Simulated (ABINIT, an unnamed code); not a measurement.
# Quasiparticle gap of H6PbCNCl3 (Pm) in ABINIT, part 2 of 3

Aim: the G0W0 gap of H6PbCNCl3 (Pm) on PBEsol, step by step.

ABINIT 10.8.3; PBEsol and many-body steps on it, plane waves. Known limits of the many-body steps: not at the basis limit; no spin-orbit coupling; coarse k mesh.

So far. Step 2 (Ground state): The gap is direct, at (0.500, 0.500, 0.500).

## 3. Bands along the symmetry lines

Level of this step: DFT, PBEsol, plane waves, norm-conserving pseudopotentials (ABINIT).

Levels along a band path, at the cheap level, show where the edges lie and whether the meshes to come will hold them.

The input, run.abi:

```
acell 3*1.0 Angstrom
rprim 
  5.752832000000 0.000000000000 0.000000000000
  0.000000000000 5.764671000000 0.000000000000
  -0.002604000000 0.000000000000 5.855201000000
ntypat 5
znucl 1 82 6 7 17
natom 12
typat 1 1 1 1 1 1 2 3 4 5 5 5
xred 
  0.879476000000 0.500000000000 0.790423000000
  0.813252000000 0.344072000000 0.047387000000
  0.813252000000 0.655928000000 0.047387000000
  0.229661000000 0.354316000000 0.978538000000
  0.229661000000 0.645684000000 0.978538000000
  0.170957000000 0.500000000000 0.216412000000
  0.473988000000 0.000000000000 0.483874000000
  0.894268000000 0.500000000000 0.976848000000
  0.144932000000 0.500000000000 0.040731000000
  0.427891000000 0.000000000000 0.975558000000
  0.429192000000 0.500000000000 0.520036000000
  0.971826000000 0.000000000000 0.439660000000
pp_dirpath "pseudos"
pseudos "H.upf, Pb.upf, C.upf, N.upf, Cl.upf"
ecut 37
iscf -2
irdden 1
kptopt 0
nkpt 41
kpt 
  0.00000000 0.00000000 0.00000000
  0.00000000 0.12500000 0.00000000
  0.00000000 0.25000000 0.00000000
  0.00000000 0.37500000 0.00000000
  0.00000000 0.50000000 0.00000000
  0.00000000 0.50000000 0.12500000
  0.00000000 0.50000000 0.25000000
  0.00000000 0.50000000 0.37500000
  0.00000000 0.50000000 0.50000000
  0.00000000 0.37500000 0.50000000
  0.00000000 0.25000000 0.50000000
  0.00000000 0.12500000 0.50000000
  0.00000000 0.00000000 0.50000000
  0.00000000 0.00000000 0.37500000
  0.00000000 0.00000000 0.25000000
  0.00000000 0.00000000 0.12500000
  0.00000000 0.00000000 0.00000000
  -0.12500000 0.00000000 0.12500000
  -0.25000000 0.00000000 0.25000000
  -0.37500000 0.00000000 0.37500000
  -0.50000000 0.00000000 0.50000000
  -0.50000000 0.12500000 0.50000000
  -0.50000000 0.25000000 0.50000000
  -0.50000000 0.37500000 0.50000000
  -0.50000000 0.50000000 0.50000000
  -0.37500000 0.50000000 0.37500000
  -0.25000000 0.50000000 0.25000000
  -0.12500000 0.50000000 0.12500000
  0.00000000 0.50000000 0.00000000
  -0.12500000 0.50000000 0.00000000
  -0.25000000 0.50000000 0.00000000
  -0.37500000 0.50000000 0.00000000
  -0.50000000 0.50000000 0.00000000
  -0.50000000 0.37500000 0.00000000
  -0.50000000 0.25000000 0.00000000
  -0.50000000 0.12500000 0.00000000
  -0.50000000 0.00000000 0.00000000
  -0.37500000 0.00000000 0.00000000
  -0.25000000 0.00000000 0.00000000
  -0.12500000 0.00000000 0.00000000
  0.00000000 0.00000000 0.00000000
istwfk *1
nband 36
nbdbuf 2
tolwfr 1e-08
nstep 40
prtwf 0
prtvol 0
indata_prefix "in"
outdata_prefix "out"
tmpdata_prefix "tmp"
```

Launch:

```bash
> OMP_NUM_THREADS=1 mpirun -n 4 abinit run.abi > log
```

Numbers of over 12 decimals in the logs are rounded to 6 here.

The log of the run:

```text
.Version 10.8.3 of ABINIT. v10.8.2 released Aug 2026.

 Symmetries : space group Pm (#  6); Bravais mP (primitive monocl.)
[... echo of the input left out ...]
== DATASET  1 ==================================================================
-   mpi_nproc: 4, omp_nthreads: 1 (-1 if OMP is not activated)

--- !DatasetInfo
iteration_state: {dtset: 1, }
dimensions: {natom: 12, nkpt: 41, mband: 36, nsppol: 1, nspinor: 1, nspden: 1, mpw: 14134, }
cutoff_energies: {ecut:  37.0, pawecutdg:  -1.0, }
electrons: {nelect:   5.80000000E+01, charge:   0.00000000E+00, occopt:   1.00000000E+00, tsmear:   1.00000000E-02, }

 Real(R)+Recip(G) space primitive vectors, cartesian coordinates (Bohr,Bohr^-1):
 R(1)= 10.8712769  0.0000000  0.0000000  G(1)=  0.0919855  0.0000000  0.0000409
 R(2)=  0.0000000 10.8936494  0.0000000  G(2)=  0.0000000  0.0917966  0.0000000
 R(3)= -0.0049208  0.0000000 11.0647263  G(3)=  0.0000000  0.0000000  0.0903773
 Unit cell volume ucvol=  1.3103721E+03 bohr^3
 Angles (23,13,12)=  9.00000000E+01  9.00254813E+01  9.00000000E+01 degrees

 getcut: wavevector=  0.0000  0.0000  0.0000  ngfft=  60  60  64
         ecut(hartree)=     37.000   => boxcut(ratio)=   2.01146

--- Pseudopotential description ------------------------------------------------
- H Generated using ONCVPSP code by D. R. Hamann
-  1.00000   1.00000  180301                  znucl, zion, pspdat
12 -116133 1 -1 1180                          pspcod,pspxc,lmax,lloc,mmax
     nproj     2     1     0
  pspatm : epsatm=    0.35585368
         --- l  ekb(1:nproj) -->
             0   -1.674911   -0.523609
             1   -0.494138
 pspatm: atomic psp has been read  and splines computed

- Pb Generated using ONCVPSP code by D. R. Hamann
- 82.00000  22.00000  180301                  znucl, zion, pspdat
12 -116133 2 -1 1678                          pspcod,pspxc,lmax,lloc,mmax
     nproj     2     2     2
  pspatm : epsatm=   27.24616311
         --- l  ekb(1:nproj) -->
             0   16.718077    2.142855
             1    7.403376    1.248372
[...]
pspatm: atomic psp has been read  and splines computed

- C Generated using ONCVPSP code by D. R. Hamann
-  6.00000   4.00000  180301                  znucl, zion, pspdat
12 -116133 1 -1 1248                          pspcod,pspxc,lmax,lloc,mmax
     nproj     2     2     0
  pspatm : epsatm=    4.34909242
         --- l  ekb(1:nproj) -->
[...]
pspatm: atomic psp has been read  and splines computed

- N Generated using ONCVPSP code by D. R. Hamann
-  7.00000   5.00000  180301                  znucl, zion, pspdat
12 -116133 1 -1 1058                          pspcod,pspxc,lmax,lloc,mmax
     nproj     2     2     0
  pspatm : epsatm=    5.26508482
         --- l  ekb(1:nproj) -->
[...]
pspatm: atomic psp has been read  and splines computed

- Cl Generated using ONCVPSP code by D. R. Hamann
[...]
-4.5378E-02 -4.3970E-02 -3.8847E-02 -2.6626E-02 -2.5655E-02  1.8745E-01
  2.2214E-01  2.2828E-01  2.4399E-01  2.4991E-01  2.6297E-01  2.6694E-01

--- !ResultsGS
iteration_state: {dtset: 1, }
comment   : Summary of ground state results
lattice_vectors:
- [ 10.8712769,   0.0000000,   0.0000000, ]
- [  0.0000000,  10.8936494,   0.0000000, ]
- [ -0.0049208,   0.0000000,  11.0647263, ]
lattice_lengths: [  10.87128,   10.89365,   11.06473, ]
lattice_angles: [ 90.000,  90.025,  90.000, ] # degrees, (23, 13, 12)
lattice_volume:   1.3103721E+03
convergence: {deltae:  0.000E+00, res2:  0.000E+00, residm:  9.982E-09, diffor:  0.000E+00, }
etotal    :  -2.78720347E+02
entropy   :   0.00000000E+00
fermie    :   2.30585142E-02
cartesian_stress_tensor: null
pressure_GPa: null
xred      :
- [  8.7948E-01,   5.0000E-01,   7.9042E-01,  H]
- [  8.1325E-01,   3.4407E-01,   4.7387E-02,  H]
- [  8.1325E-01,   6.5593E-01,   4.7387E-02,  H]
- [  2.2966E-01,   3.5432E-01,   9.7854E-01,  H]
- [  2.2966E-01,   6.4568E-01,   9.7854E-01,  H]
- [  1.7096E-01,   5.0000E-01,   2.1641E-01,  H]
- [  4.7399E-01,   0.0000E+00,   4.8387E-01, Pb]
- [  8.9427E-01,   5.0000E-01,   9.7685E-01,  C]
- [  1.4493E-01,   5.0000E-01,   4.0731E-02,  N]
- [  4.2789E-01,   0.0000E+00,   9.7556E-01, Cl]
- [  4.2919E-01,   5.0000E-01,   5.2004E-01, Cl]
- [  9.7183E-01,   0.0000E+00,   4.3966E-01, Cl]
cartesian_forces: null
force_length_stats: {min: null, max: null, mean: null, }

 Integrated electronic density in atomic spheres:
 ------------------------------------------------
 Atom  Sphere_radius  Integrated_density
[...]
================================================================================

 ----iterations are completed or convergence reached----

 Mean square residual over all n,k,spin=   59.417E-10; max=  99.821E-10
 reduced coordinates (array xred) for   12 atoms
[...]
0.429192000000      0.500000000000      0.520036000000
       0.971826000000      0.000000000000      0.439660000000

 cartesian coordinates (angstrom) at end:
[...]
length scales=  1.889726125908  1.889726125908  1.889726125908 bohr
              =  1.000000000000  1.000000000000  1.000000000000 angstroms
 prteigrs : about to open file out_EIG
 Eigenvalues (hartree) for nkpt=  41  k points:
 kpt#   1, nband= 36, wtk=  1.00000, kpt=  0.0000  0.0000  0.0000 (reduced coord)
[...]
kpt#   2, nband= 36, wtk=  1.00000, kpt=  0.0000  0.1250  0.0000 (reduced coord)
[...]
kpt#   3, nband= 36, wtk=  1.00000, kpt=  0.0000  0.2500  0.0000 (reduced coord)
[...]
kpt#  40, nband= 36, wtk=  1.00000, kpt= -0.1250  0.0000  0.0000 (reduced coord)
[...]
0.23285    0.25239    0.26032    0.26485
 kpt#  41, nband= 36, wtk=  1.00000, kpt=  0.0000  0.0000  0.0000 (reduced coord)
[...]
-0.22029   -0.20982   -0.13893   -0.13859   -0.10951   -0.10925   -0.10202   -0.05003
  -0.04538   -0.04397   -0.03885   -0.02663   -0.02565    0.18745    0.22214    0.22828
   0.24399    0.24991    0.26297    0.26694

== END DATASET(S) ==============================================================
================================================================================

 -outvars: echo values of variables after computation  --------
            nband          36
             nkpt          41
          spgroup           6
 [... the other variables as echoed above ...]

 Calculation completed.
```

This step gave:

```
gap                        : 2.463 eV
k of the valence top       : -0.5, 0.5, 0.5
k of the conduction bottom : -0.5, 0.5, 0.5
least direct gap           : 2.463 eV
```

The gap is 2.463 eV, as in the run before at this level.

Electronic bands along the path, in eV, zero at the top of the highest filled band:

```tsv
point	band 26	band 27	band 28	band 29	band 30	band 31	band 32	band 33
Γ	-1.82	-1.68	-1.35	-1.33	4.47	5.42	5.58	6.01
halfway	-1.80	-1.70	-1.37	-1.32	4.40	5.00	5.22	5.91
Z	-1.69	-1.53	-1.36	-1.20	3.29	5.06	5.63	5.88
halfway	-1.79	-1.51	-1.43	-1.02	3.10	4.00	5.45	6.07
D	-1.69	-1.50	-1.50	-0.71	2.82	2.91	5.32	6.24
halfway	-1.73	-1.61	-1.41	-1.07	2.96	4.17	5.46	6.03
B	-1.64	-1.64	-1.37	-1.23	3.16	5.30	5.50	5.84
halfway	-1.82	-1.65	-1.36	-1.33	4.28	4.92	5.41	5.90
Γ	-1.82	-1.68	-1.35	-1.33	4.47	5.42	5.58	6.01
halfway	-1.84	-1.52	-1.42	-1.23	3.93	4.69	5.23	5.39
A	-1.83	-1.49	-1.18	-0.48	2.80	3.03	4.96	5.67
halfway	-1.71	-1.32	-1.18	-0.35	2.61	2.79	3.91	5.98
E	-1.67	-1.19	-1.18	0.00	2.46	2.49	2.71	5.88
halfway	-1.78	-1.35	-1.33	-0.83	2.89	3.63	4.48	6.14
Z	-1.69	-1.53	-1.36	-1.20	3.29	5.06	5.63	5.88
halfway	-1.77	-1.42	-1.33	-0.98	3.07	4.31	5.06	5.97
C2	-1.83	-1.49	-1.17	-0.36	2.86	3.01	4.89	5.87
halfway	-1.75	-1.48	-1.29	-0.72	3.12	4.11	5.03	5.35
Y2	-1.71	-1.46	-1.43	-0.85	3.33	4.76	5.23	5.25
halfway	-1.76	-1.55	-1.40	-1.35	4.44	4.93	5.35	5.39
Γ	-1.82	-1.68	-1.35	-1.33	4.47	5.42	5.58	6.01
```

## 4. Empty states on the mesh, 2×2×2 mesh, 404 bands

The sums over transitions need many empty states on a uniform mesh; this step solves for them.

The input, run.abi:

```
acell 3*1.0 Angstrom
rprim 
  5.752832000000 0.000000000000 0.000000000000
  0.000000000000 5.764671000000 0.000000000000
  -0.002604000000 0.000000000000 5.855201000000
ntypat 5
znucl 1 82 6 7 17
natom 12
typat 1 1 1 1 1 1 2 3 4 5 5 5
xred 
  0.879476000000 0.500000000000 0.790423000000
  0.813252000000 0.344072000000 0.047387000000
  0.813252000000 0.655928000000 0.047387000000
  0.229661000000 0.354316000000 0.978538000000
  0.229661000000 0.645684000000 0.978538000000
  0.170957000000 0.500000000000 0.216412000000
  0.473988000000 0.000000000000 0.483874000000
  0.894268000000 0.500000000000 0.976848000000
  0.144932000000 0.500000000000 0.040731000000
  0.427891000000 0.000000000000 0.975558000000
  0.429192000000 0.500000000000 0.520036000000
  0.971826000000 0.000000000000 0.439660000000
pp_dirpath "pseudos"
pseudos "H.upf, Pb.upf, C.upf, N.upf, Cl.upf"
ecut 37
ngkpt 2 2 2
nshiftk 1
shiftk 0 0 0
kptopt 1
chksymbreak 0
iscf -2
irdden 1
istwfk *1
nband 404
nbdbuf 36
tolwfr 1e-09
nstep 60
prtvol 0
indata_prefix "in"
outdata_prefix "out"
tmpdata_prefix "tmp"
```

The log of the run:

```text
.Version 10.8.3 of ABINIT. v10.8.2 released Aug 2026.

 Symmetries : space group Pm (#  6); Bravais mP (primitive monocl.)
[... echo of the input left out ...]
== DATASET  1 ==================================================================
-   mpi_nproc: 4, omp_nthreads: 1 (-1 if OMP is not activated)

--- !DatasetInfo
iteration_state: {dtset: 1, }
dimensions: {natom: 12, nkpt: 8, mband: 404, nsppol: 1, nspinor: 1, nspden: 1, mpw: 14134, }
cutoff_energies: {ecut:  37.0, pawecutdg:  -1.0, }
electrons: {nelect:   5.80000000E+01, charge:   0.00000000E+00, occopt:   1.00000000E+00, tsmear:   1.00000000E-02, }

 Real(R)+Recip(G) space primitive vectors, cartesian coordinates (Bohr,Bohr^-1):
 R(1)= 10.8712769  0.0000000  0.0000000  G(1)=  0.0919855  0.0000000  0.0000409
 R(2)=  0.0000000 10.8936494  0.0000000  G(2)=  0.0000000  0.0917966  0.0000000
 R(3)= -0.0049208  0.0000000 11.0647263  G(3)=  0.0000000  0.0000000  0.0903773
 Unit cell volume ucvol=  1.3103721E+03 bohr^3
 Angles (23,13,12)=  9.00000000E+01  9.00254813E+01  9.00000000E+01 degrees

 getcut: wavevector=  0.0000  0.0000  0.0000  ngfft=  60  60  64
         ecut(hartree)=     37.000   => boxcut(ratio)=   2.01146

--- Pseudopotential description ------------------------------------------------
- H Generated using ONCVPSP code by D. R. Hamann
-  1.00000   1.00000  180301                  znucl, zion, pspdat
12 -116133 1 -1 1180                          pspcod,pspxc,lmax,lloc,mmax
     nproj     2     1     0
  pspatm : epsatm=    0.35585368
         --- l  ekb(1:nproj) -->
             0   -1.674911   -0.523609
             1   -0.494138
 pspatm: atomic psp has been read  and splines computed

- Pb Generated using ONCVPSP code by D. R. Hamann
- 82.00000  22.00000  180301                  znucl, zion, pspdat
12 -116133 2 -1 1678                          pspcod,pspxc,lmax,lloc,mmax
     nproj     2     2     2
  pspatm : epsatm=   27.24616311
         --- l  ekb(1:nproj) -->
             0   16.718077    2.142855
             1    7.403376    1.248372
[...]
pspatm: atomic psp has been read  and splines computed

- C Generated using ONCVPSP code by D. R. Hamann
-  6.00000   4.00000  180301                  znucl, zion, pspdat
12 -116133 1 -1 1248                          pspcod,pspxc,lmax,lloc,mmax
     nproj     2     2     0
  pspatm : epsatm=    4.34909242
         --- l  ekb(1:nproj) -->
[...]
pspatm: atomic psp has been read  and splines computed

- N Generated using ONCVPSP code by D. R. Hamann
-  7.00000   5.00000  180301                  znucl, zion, pspdat
12 -116133 1 -1 1058                          pspcod,pspxc,lmax,lloc,mmax
     nproj     2     2     0
  pspatm : epsatm=    5.26508482
         --- l  ekb(1:nproj) -->
[...]
pspatm: atomic psp has been read  and splines computed

- Cl Generated using ONCVPSP code by D. R. Hamann
[...]
-5.7152E-01 -5.6838E-01 -5.6756E-01 -5.6724E-01 -4.9554E-01 -4.7703E-01
 -4.6360E-01 -4.2362E-01 -2.9521E-01 -2.8891E-01 -2.2029E-01 -2.0982E-01
[...]
3.0599E+00  3.0627E+00  3.0679E+00  3.0695E+00  3.0764E+00  3.0872E+00
  3.0955E+00  3.0962E+00  3.1065E+00  3.1104E+00  3.1165E+00  3.1232E+00
  3.1256E+00  3.1321E+00
 prteigrs : prtvol=0 or 1, do not print more k-points.

--- !ResultsGS
iteration_state: {dtset: 1, }
comment   : Summary of ground state results
lattice_vectors:
- [ 10.8712769,   0.0000000,   0.0000000, ]
- [  0.0000000,  10.8936494,   0.0000000, ]
- [ -0.0049208,   0.0000000,  11.0647263, ]
lattice_lengths: [  10.87128,   10.89365,   11.06473, ]
lattice_angles: [ 90.000,  90.025,  90.000, ] # degrees, (23, 13, 12)
lattice_volume:   1.3103721E+03
convergence: {deltae:  0.000E+00, res2:  0.000E+00, residm:  9.959E-10, diffor:  0.000E+00, }
etotal    :  -2.78720347E+02
entropy   :   0.00000000E+00
fermie    :   2.30585142E-02
cartesian_stress_tensor: null
pressure_GPa: null
xred      :
- [  8.7948E-01,   5.0000E-01,   7.9042E-01,  H]
- [  8.1325E-01,   3.4407E-01,   4.7387E-02,  H]
- [  8.1325E-01,   6.5593E-01,   4.7387E-02,  H]
- [  2.2966E-01,   3.5432E-01,   9.7854E-01,  H]
- [  2.2966E-01,   6.4568E-01,   9.7854E-01,  H]
- [  1.7096E-01,   5.0000E-01,   2.1641E-01,  H]
- [  4.7399E-01,   0.0000E+00,   4.8387E-01, Pb]
- [  8.9427E-01,   5.0000E-01,   9.7685E-01,  C]
- [  1.4493E-01,   5.0000E-01,   4.0731E-02,  N]
- [  4.2789E-01,   0.0000E+00,   9.7556E-01, Cl]
- [  4.2919E-01,   5.0000E-01,   5.2004E-01, Cl]
- [  9.7183E-01,   0.0000E+00,   4.3966E-01, Cl]
cartesian_forces: null
force_length_stats: {min: null, max: null, mean: null, }

 Integrated electronic density in atomic spheres:
 ------------------------------------------------
 Atom  Sphere_radius  Integrated_density
[...]
================================================================================

 ----iterations are completed or convergence reached----

 Mean square residual over all n,k,spin=   32.531E-11; max=  99.589E-11
 reduced coordinates (array xred) for   12 atoms
[...]
0.429192000000      0.500000000000      0.520036000000
       0.971826000000      0.000000000000      0.439660000000

 cartesian coordinates (angstrom) at end:
    1      5.057419     2.882335     4.628086
    2      4.678379     1.983462     0.277460
[...]
12      5.589607     0.000000     2.574298
 length scales=  1.889726125908  1.889726125908  1.889726125908 bohr
              =  1.000000000000  1.000000000000  1.000000000000 angstroms
 prteigrs : about to open file out_EIG
 Eigenvalues (hartree) for nkpt=   8  k points:
 kpt#   1, nband=404, wtk=  0.12500, kpt=  0.0000  0.0000  0.0000 (reduced coord)
[...]
3.03404    3.03556    3.03803    3.04465    3.05003    3.05453    3.05991    3.06269
   3.06788    3.06955    3.07643    3.08717    3.09551    3.09618    3.10655    3.11035
   3.11655    3.12318    3.12558    3.13213
 prteigrs : prtvol=0 or 1, do not print more k-points.

== END DATASET(S) ==============================================================
================================================================================

 -outvars: echo values of variables after computation  --------
            nband         404
             nkpt           8
          spgroup           6
 [... the other variables as echoed above ...]

 Calculation completed.
```

Numbers from this step:

```
gap                                                           : 2.463 eV
k of the valence top                                          : 0.5, 0.5, 0.5
k of the conduction bottom                                    : 0.5, 0.5, 0.5
least direct gap                                              : 2.463 eV
k points computed                                             : 8
lowest point of the top converged band, above the valence top : 78.7982 eV
```

On this mesh the gap is 2.463 eV.

[end of part 2 of 3]

[Paths, hosts, dates, memory and timing lines, banners, echoed tables and standing remarks are left out of the program output.]

[Logs are printed without paths, hosts, clocks, repeated set-up lines and the standing remarks that a program may print on its own settings, such as how far it seeks lower states.]

[Runs of the session that timed out or met a known fault of the program may be left out.]

[Hosts, paths, dates, database ids (printed as entryN), source tags and the programs' standing remarks are cut or masked in the printed files.]

[G0W0 gaps are taken among the corrected bands and points alone; a level outside them can change the order at an edge.]

[Where the unnamed code stands beside ABINIT at settings called matched, ABINIT's density can come from a denser mesh and the files from another edition; pairs whose starting gaps differed by over 0.03 eV were left out, so agreement reads better than it is.]
